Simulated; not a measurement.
# Preparing Na3ScF6 (P2_1/c) as a host crystal

Aim: the runs on the perfect crystal Na3ScF6 (P2_1/c) that a defect calculation needs first.

Method: plane-wave PAW DFT, LDA; relaxation of the host's cell and atoms, in the first sound run; inputs show where later runs differ.

**1. The starting structure**

It takes space group P2_1/c (No. 14, monoclinic). Conventional cell: a = 5.518 Å, b = 5.781 Å, c = 9.639 Å, α = 90.00°, β = 123.76°, γ = 90.00°. Na has 7 F at 2.28 to 2.73 Å nearest. Nearest to Na lie 6 F at 2.20 to 2.30 Å. Nearest to Sc lie 6 F at 2.01 to 2.03 Å. Nearest to F lie 1 Sc at 2.03 Å and 3 Na at 2.27 to 2.53 Å. Nearest to F lie 1 Sc at 2.01 Å and 4 Na at 2.20 to 2.73 Å. Nearest to F lie 1 Sc at 2.03 Å and 3 Na at 2.28 to 2.31 Å. Farther neighbours and most contacts between anions are not listed.

**2. Host cell relaxation**

Lattice and positions are set free, within the symmetry that the program keeps.

Contents of cell/input.yaml:

```yaml
crystal:
  lattice:
    - [5.5180584, 0.0, 0.0]
    - [0.0, 5.7812483, 0.0]
    - [-5.3564739, 0.0, 8.0141898]
  atoms:
    - { symbol: Na, position: [0.27858713, 0.43967276, 0.25909817] }
    - { symbol: Na, position: [0.72141287, 0.93967276, 0.24090183] }
    - { symbol: Na, position: [0.72141287, 0.56032724, 0.74090183] }
    - { symbol: Na, position: [0.27858713, 0.06032724, 0.75909817] }
    - { symbol: Na, position: [0.5, 0.5, 0.0] }
    - { symbol: Na, position: [0.5, 0.0, 0.5] }
    - { symbol: Sc, position: [0.0, 0.5, 0.5] }
    - { symbol: Sc, position: [0.0, 0.0, 0.0] }
    - { symbol: F, position: [0.25221829, 0.7881092, 0.58022073] }
    - { symbol: F, position: [0.74778171, 0.2881092, 0.91977927] }
    - { symbol: F, position: [0.74778171, 0.2118908, 0.41977927] }
    - { symbol: F, position: [0.25221829, 0.7118908, 0.08022073] }
    - { symbol: F, position: [0.64438615, 0.67945273, 0.4444967] }
    - { symbol: F, position: [0.35561385, 0.17945273, 0.0555033] }
    - { symbol: F, position: [0.35561385, 0.32054727, 0.5555033] }
    - { symbol: F, position: [0.64438615, 0.82054727, 0.9444967] }
    - { symbol: F, position: [0.89601405, 0.93103807, 0.7666268] }
    - { symbol: F, position: [0.10398595, 0.43103807, 0.7333732] }
    - { symbol: F, position: [0.10398595, 0.06896193, 0.2333732] }
    - { symbol: F, position: [0.89601405, 0.56896193, 0.2666268] }
basis:
  ecutwfc: 420
  xc_grid: 2
hamiltonian:
  xc: lda
kpoints:
  mp_grid: { grid: [6, 5, 4] }
scf:
  occupations: { method: fixed }
  max_iter: 100
relax:
  f_tol: 0.005
  max_steps: 60
  cell: {}
output:
  forces: true
  stress: true
checkpoint:
  write: "../cell.run"
  compress: false
  write_wavefunctions: false
  write_every: 100000
```

Run with:

```console
$ dft run input.yaml --threads 4 --pin off --max-ram 7536MiB --backend cpu --events-out ev --progress --plain --runs-dir out
```

Numbers of over 12 decimals in the logs are rounded to 6 here.

The log of the run:

```text
[... repeated set-up lines and file paths are left out, and long positions are rounded to six places ...]
Engine: dft, aarch64-unknown-linux-gnu
Pseudopotentials: kind: paw
Pseudopotential: Na, paw, valence charge 9, recommended cutoff 420 eV (normal), Na.paw
Pseudopotential: Sc, paw, valence charge 11, recommended cutoff 420 eV (normal), Sc.paw
Pseudopotential: F, paw, valence charge 7, recommended cutoff 420 eV (normal), F.paw
Functional definition: SPW92
  exchange = slater_x
  correlation = pw_c
Crystal: 20 atoms, lattice volume = 255.663 Å³
Basis set: ecut = 420 eV, 5017 PW (Γ), exchange–correlation on 80×80×144 points (8 copies of the dense FFT grid, shifted against one another)
Bands: 100, of which v1, the nominal top of the filled ones, is band 80 counted from 1 (79 counted from 0)
Symmetry: 4 space group operations
Space group: P21/c (ITA 14), of the structure as read, at distance tolerance 6.3e-5 Å
k-points: 42 of 120
Non-local potential: Na, projectors of the file, l = 0: 3, l = 1: 2, l = 2: 1
Non-local potential: Sc, projectors of the file, l = 0: 3, l = 1: 2, l = 2: 3, l = 3: 1
Non-local potential: F, projectors of the file, l = 0: 2, l = 1: 2, l = 2: 1
PAW form: soft (Blöchl's): semilocal exchange-correlation on the pseudo side does not see the compensation charge
PAW frozen core: Na, regenerated for the run's functional, and the local potential with it (the file was generated under x = pbe(κ = 0.804, μ = 0.219515), c = pbe(β = 0.066725))
PAW frozen core: Sc, regenerated for the run's functional, and the local potential with it (the file was generated under x = pbe(κ = 0.804, μ = 0.219515), c = pbe(β = 0.066725))
PAW frozen core: F, regenerated for the run's functional, and the local potential with it (the file was generated under x = pbe(κ = 0.804, μ = 0.219515), c = pbe(β = 0.066725))
PAW one-centre angular grid: Na, 110 points (default); XC on 64 Gauss nodes
PAW one-centre angular grid: Sc, 590 points (default); XC on 64 Gauss nodes
PAW one-centre angular grid: F, 110 points (default); XC on 64 Gauss nodes
Initial density: superposition of atomic densities (neutral atoms: chi_scale 0, normalization atom), corrected by the library's trained network
Initial wavefunctions: pseudopotential atomic-orbital guess
Functional: x = slater, c = lda
SCF iter   1: F=—  HF=-22535.130154 eV  |F-HF|=—  |Δ(HF+E_count)|=         —  Δρ=1.98e-2  dr2=7.13e-1  ethr=1.77e-3  ⟨swp⟩=4.0  Hψ=13676  notcnv=0  defer=575
preconditioner: auto → Resta (q_TF=auto, 2.523 Å⁻¹)  ε∞=3.0  [insulator: Δε(μ)=6.600 eV  Ē_g=19.734 eV  n_scr=62 (ndim 8)  ℏωp=27.9 eV  f_vac=0.139  ε∞_Penn≈3.0]
SCF iter   2: F=—  HF=-22534.925113 eV  |F-HF|=—  |Δ(HF+E_count)|=   2.05e-1  Δρ=6.10e-3  dr2=3.95e-2  ethr=4.46e-4  ⟨swp⟩=2.0  Hψ=6435  notcnv=0  defer=582
SCF iter   3: F=—  HF=-22534.912504 eV  |F-HF|=—  |Δ(HF+E_count)|=   1.26e-2  Δρ=1.98e-3  dr2=7.12e-3  ethr=2.47e-5  ⟨swp⟩=3.4  Hψ=6710  notcnv=0  defer=579
automatic band count: iteration 3 solves 99 bands in place of 100: the levels show a gap, and the empty bands left out lie too high to hold charge; the band table lists the bands solved (type scf.n_extra_bands for more)
SCF iter   4: F=—  HF=-22534.910565 eV  |F-HF|=—  |Δ(HF+E_count)|=   1.94e-3  Δρ=5.85e-4  dr2=5.87e-4  ethr=4.45e-6  ⟨swp⟩=2.0  Hψ=5312  notcnv=0  defer=711
SCF iter   5: F=—  HF=-22534.910457 eV  |F-HF|=—  |Δ(HF+E_count)|=   1.08e-4  Δρ=8.51e-5  dr2=1.58e-5  ethr=3.67e-7  ⟨swp⟩=2.3  Hψ=6809  notcnv=0  defer=522
SCF iter   6: F=—  HF=-22534.910445 eV  |F-HF|=—  |Δ(HF+E_count)|=   1.24e-5  Δρ=6.38e-5  dr2=6.14e-6  ethr=9.91e-9  ⟨swp⟩=2.0  Hψ=6357  notcnv=0  defer=510
SCF iter   7: F=—  HF=-22534.910444 eV  |F-HF|=—  |Δ(HF+E_count)|=   1.17e-6  Δρ=7.34e-6  dr2=1.11e-7  ethr=3.84e-9  ⟨swp⟩=2.0  Hψ=6126  notcnv=0  defer=510
SCF iter   8: F=-22534.910444 eV  HF=-22534.910444 eV  |F-HF|=1.98e-9  |Δ(HF+E_count)|=   3.72e-8  Δρ=1.72e-6  dr2=6.93e-9  ethr=6.25e-11  ⟨swp⟩=3.0  Hψ=11046  notcnv=0
SCF 1 converged in 8 iterations: F = -22534.910444 eV  dr2 = 6.93e-9
  greatest PAW one-centre occupation: 0.999 electrons in one spin orbital (limit 2), on the Na atom at site 5 (counted from 0), in its partial waves of l = 0
relax step   1: F+E_penalty+E_count = -22534.91044357 eV  Δ(F+E_penalty+E_count) = +0.000e0 eV  max|allowed force component| = 3.337e-1 eV/Å  Δτ_max = 0.0000 Å  P = -3.943 GPa  Ω = 255.663 Å³  (8 SCF iters, dr2 threshold 1.00e-7 eV, accepted)
[... the SCF cycles and remarks between the steps are left out from here to the last step ...]
relax step   2: F+E_penalty+E_count = -22535.06627436 eV  Δ(F+E_penalty+E_count) = -1.558e-1 eV  max|allowed force component| = 5.314e-2 eV/Å  Δτ_max = 0.0091 Å  P = -1.501 GPa  Ω = 249.392 Å³  energy of the carried Pulay correction = +3.070e-2 eV  (6 SCF iters, dr2 threshold 2.00e-6 eV, accepted)
relax step   3: F+E_penalty+E_count = -22535.11473960 eV  Δ(F+E_penalty+E_count) = -4.847e-2 eV  max|allowed force component| = 2.193e-2 eV/Å  Δτ_max = 0.0076 Å  P = +0.040 GPa  Ω = 244.320 Å³  energy of the carried Pulay correction = +5.609e-2 eV  (6 SCF iters, dr2 threshold 2.00e-6 eV, accepted)
relax step   4: F+E_penalty+E_count = -22535.11605744 eV  Δ(F+E_penalty+E_count) = -1.318e-3 eV  max|allowed force component| = 5.424e-3 eV/Å  Δτ_max = 0.0027 Å  P = +0.008 GPa  Ω = 244.143 Å³  energy of the carried Pulay correction = +5.699e-2 eV  (6 SCF iters, dr2 threshold 3.01e-8 eV, accepted)
relax step   5: F+E_penalty+E_count = -22535.11605133 eV  Δ(F+E_penalty+E_count) = +6.112e-6 eV  max|allowed force component| = 4.335e-3 eV/Å  Δτ_max = 0.0139 Å  P = +0.005 GPa  Ω = 244.176 Å³  energy of the carried Pulay correction = +5.682e-2 eV  (8 SCF iters, dr2 threshold 1.84e-9 eV, accepted)
relax step   6: F+E_penalty+E_count = -22535.07296841 eV  Δ(F+E_penalty+E_count) = +4.308e-2 eV  max|allowed force component| = 4.307e-3 eV/Å  Δτ_max = 0.0000 Å  P = -0.353 GPa  Ω = 244.176 Å³  stress off target by 3.76e-1 GPa  SCF on the basis re-selected at this cell (its energy is not comparable with the rows above)  (6 SCF iters)
relax step   7: F+E_penalty+E_count = -22535.08158243 eV  Δ(F+E_penalty+E_count) = -8.614e-3 eV  max|allowed force component| = 1.468e-3 eV/Å  Δτ_max = 0.0065 Å  P = -0.007 GPa  Ω = 242.772 Å³  energy of the carried Pulay correction = +6.946e-3 eV  (6 SCF iters, dr2 threshold 3.53e-7 eV, accepted)
relax step   8: F+E_penalty+E_count = -22535.07443474 eV  Δ(F+E_penalty+E_count) = +7.148e-3 eV  max|allowed force component| = 1.487e-3 eV/Å  Δτ_max = 0.0000 Å  P = -0.038 GPa  Ω = 242.772 Å³  stress off target by 5.26e-2 GPa  SCF on the basis re-selected at this cell (its energy is not comparable with the rows above)  (5 SCF iters)
relax step   9: F+E_penalty+E_count = -22535.07524942 eV  Δ(F+E_penalty+E_count) = -8.147e-4 eV  max|allowed force component| = 2.092e-4 eV/Å  Δτ_max = 0.0009 Å  P = -0.002 GPa  Ω = 242.616 Å³  energy of the carried Pulay correction = +7.867e-4 eV  (5 SCF iters, dr2 threshold 6.92e-9 eV, accepted)
iter 1 solved again at ethr=7.60e-10 eV; its pass at ethr=3.10e-3 eV (dr2=1.22e-6 eV) is discarded
SCF iter   1: F=—  HF=-22535.074475 eV  |F-HF|=—  |Δ(HF+E_count)|=         —  Δρ=8.89e-6  dr2=3.21e-8  ethr=7.60e-10  ⟨swp⟩=3.0  Hψ=24928  notcnv=0  defer=652
SCF iter   2: F=—  HF=-22535.074475 eV  |F-HF|=—  |Δ(HF+E_count)|=   5.07e-9  Δρ=3.88e-6  dr2=9.48e-9  ethr=2.00e-11  ⟨swp⟩=2.0  Hψ=6409  notcnv=0  defer=653
SCF iter   3: F=—  HF=-22535.074475 eV  |F-HF|=—  |Δ(HF+E_count)|=  4.00e-10  Δρ=1.62e-6  dr2=1.49e-9  ethr=5.92e-12  ⟨swp⟩=2.0  Hψ=4410  notcnv=0  defer=653
SCF iter   4: F=-22535.074475 eV  HF=-22535.074475 eV  |F-HF|=3.64e-12  |Δ(HF+E_count)|=  1.96e-10  Δρ=1.51e-7  dr2=7.88e-11  ethr=1.00e-12  ⟨swp⟩=2.0  Hψ=14259  notcnv=0
SCF 10 converged in 4 iterations: F = -22535.074475 eV  dr2 = 7.88e-11
relax step  10: F+E_penalty+E_count = -22535.07447457 eV  Δ(F+E_penalty+E_count) = +7.748e-4 eV  max|allowed force component| = 2.190e-4 eV/Å  Δτ_max = 0.0000 Å  P = -0.004 GPa  Ω = 242.616 Å³  stress off target by 4.41e-3 GPa  SCF on the basis re-selected at this cell (its energy is not comparable with the rows above)  (4 SCF iters)
basis re-selected at this cell: Δ(F+E_penalty+E_count) = +7.748e-4 eV, ΔP = -0.002 GPa vs the last step (what re-selecting the basis moved, of the pressure what is left beyond the Pulay correction that the steps carried, after the strain that the cell walked [...]
SCF converged after 4 iterations
Free energy (F): -22535.074475 eV
Harris-Foulkes:  -22535.074475 eV  (|F-HF|=3.64e-12)
Internal energy: -22535.074475 eV  (E = F + TS)
E sigma→0 (E₀):  -22535.074475 eV
Fermi energy:    1.252317 eV
--- Per-component energies (eV) ---
  E_band       = -2005.728996
  E_kinetic    = 3726.712327
  E_local      = -15441.288678  (includes V_loc(G=0)·N_el)
  E_nonlocal   = 1771.839779
  E_hartree    = 5495.897268
  E_xc         = -1381.105555
  E_vxc        = -1779.743629  (∫ρ·V_xc dr)
  E_paw        = -5535.422064  (= ΣΔE_a)
  E_vpaw       = -1275.066658  (= ΣTr[D̂ρ^β])
  E_aug_tail   = 0.023629  (compensation charges beyond the density's cutoff)
  E_ewald      = -11174.545387
  E_core_change = 2.814206  (= ΣΔE_core)
  E_smearing   = -0.000000  (= −TS)
  E_closure    = -0.000000  (closes the sum)
  Σ components = -22535.074475   (vs F -22535.074475, Δ=0.00e0)
--- Forces (eV/Å), atoms counted from 1 ---
  atom   1  Na     0.00015574    -0.00008913     0.00005269
  atom   2  Na    -0.00015574    -0.00008913    -0.00005269
  atom   3  Na    -0.00015574     0.00008913    -0.00005269
  atom   4  Na     0.00015574     0.00008913     0.00005269
  atom   5  Na     0.00000000     0.00000000    -0.00000000
  atom   6  Na     0.00000000     0.00000000     0.00000000
  atom   7  Sc     0.00000000     0.00000000     0.00000000
  atom   8  Sc    -0.00000000     0.00000000     0.00000000
  atom   9  F     -0.00014123     0.00009078    -0.00012131
  atom  10  F      0.00014123     0.00009078     0.00012131
  atom  11  F      0.00014123    -0.00009078     0.00012131
  atom  12  F     -0.00014123    -0.00009078    -0.00012131
  atom  13  F     -0.00002310    -0.00006499     0.00018857
  atom  14  F      0.00002310    -0.00006499    -0.00018857
  atom  15  F      0.00002310     0.00006499    -0.00018857
  atom  16  F     -0.00002310     0.00006499     0.00018857
  atom  17  F      0.00009267     0.00012004    -0.00021903
  atom  18  F     -0.00009267     0.00012004     0.00021903
  atom  19  F     -0.00009267    -0.00012004     0.00021903
  atom  20  F      0.00009267    -0.00012004    -0.00021903
  max |Σ_I F_I| component: 8.13e-20 eV/Å
--- Stress (GPa, compression-positive) ---
       -0.004216       0.000000      -0.000056
        0.000000      -0.002246      -0.000000
       -0.000056      -0.000000      -0.004398
  P = ⅓ Tr σ = -0.0036 GPa (-0.036 kbar)
--- Relaxed structure (7 steps of the walk, 7 accepted, 3 SCFs on fresh bases) ---
  F+E_penalty+E_count = -22535.07447457 eV   max|allowed force component| = 2.190e-4 eV/Å   (the final SCF, on the basis selected at the relaxed cell)
  cell:  # Å, volume = 242.6161 Å³
    - [5.426736, -2.0022415693964857e-18, 0.00901729]
    - [-2.09774069612289e-18, 5.688211, 2.4744695479691336e-17]
    - [-5.254730, 3.6245663312056407e-17, 7.850954]
  atoms:
    - { symbol: Na, position: [0.280465, 0.439022, 0.260310] }
    - { symbol: Na, position: [0.719535, 0.939022, 0.239690] }
    - { symbol: Na, position: [0.719535, 0.560978, 0.739690] }
    - { symbol: Na, position: [0.280465, 0.060978, 0.760310] }
    - { symbol: Na, position: [0.5, 0.500000, 0.0] }
    - { symbol: Na, position: [0.5, 0, 0.500000] }
    - { symbol: Sc, position: [0.0, 0.500000, 0.500000] }
    - { symbol: Sc, position: [0, 0, 0] }
    - { symbol: F, position: [0.255421, 0.786547, 0.582109] }
    - { symbol: F, position: [0.744579, 0.286547, 0.917891] }
    - { symbol: F, position: [0.744579, 0.213453, 0.417891] }
    - { symbol: F, position: [0.255421, 0.713453, 0.082109] }
    - { symbol: F, position: [0.645279, 0.680625, 0.444453] }
    - { symbol: F, position: [0.354721, 0.180625, 0.055547] }
    - { symbol: F, position: [0.354721, 0.319375, 0.555547] }
    - { symbol: F, position: [0.645279, 0.819375, 0.944453] }
    - { symbol: F, position: [0.897707, 0.930275, 0.766322] }
    - { symbol: F, position: [0.102293, 0.430275, 0.733678] }
    - { symbol: F, position: [0.102293, 0.069725, 0.233678] }
    - { symbol: F, position: [0.897707, 0.569725, 0.266322] }
```

It took 2.2 min on 4 threads of Arm Neoverse V1, shared host; peak memory 1.3 GiB; 8.8 min of CPU time.

Relaxation path:

```csv
step,energy less that of the first step (eV),largest force component (eV/Å),pressure (GPa),volume (Å³)
1,0.0000,0.3337,-3.94,255.66
2,-0.1558,0.0531,-1.50,249.39
3,-0.2043,0.0219,0.04,244.32
4,-0.2056,0.0054,0.01,244.14
5,-0.2056,0.0043,0.01,244.18
6,-0.1625,0.0043,-0.35,244.18
7,-0.1711,0.0015,-0.01,242.77
8,-0.1640,0.0015,-0.04,242.77
9,-0.1648,0.0002,0.00,242.62
10*,-0.1640,0.0002,0.00,242.62
```

Relaxation steps marked * repeat the geometry before them on a plane-wave basis chosen anew for their cell, so energy and pressure can jump there. The log counts 3 steps on a newly chosen plane-wave basis, not all of them marked here; energy and pressure can jump at such steps.

The run keeps the 4 symmetry operations that it works with, so distortions that break them were not tested.

```csv
cell as run,before,after,change
a (Å),5.518,5.427,-1.7 %
b (Å),5.781,5.688,-1.6 %
c (Å),9.639,9.447,-2.0 %
β (°),123.76,123.70,-0.0 %
volume (Å³/atom),12.78,12.13,-5.1 %
```

The atoms that moved most (Å, as changes of fractional coordinates times the final cell):

```csv
atom,dx,dy,dz,length
F11,-0.007,0.009,-0.015,0.019
F10,-0.007,-0.009,-0.015,0.019
F9,0.007,-0.009,0.015,0.019
F12,0.007,0.009,0.015,0.019
F17,0.011,-0.004,-0.002,0.012
F20,0.011,0.004,-0.002,0.012
F18,-0.011,-0.004,0.002,0.012
F19,-0.011,0.004,0.002,0.012
```

This step gave:

```yaml
pressure: -0.003620 GPa
```

The relaxation ends with a largest force component of 2.2e-4 eV/Å and a pressure of 0.00 GPa.

(Part 1 of 3 ends here.)

[Logs are printed without paths, hosts, clocks, repeated set-up lines and the standing remarks that a program may print on its own settings, such as how far it seeks lower states.]

[Hosts, paths, dates, database ids (printed as entryN), source tags and the programs' standing remarks are cut or masked in the printed files.]

[Runs of the host that timed out are not shown.]

[For some hosts the program warned that the k-mesh of the response run may be too coarse for force constants and the static dielectric constant; such warnings are not always shown.]
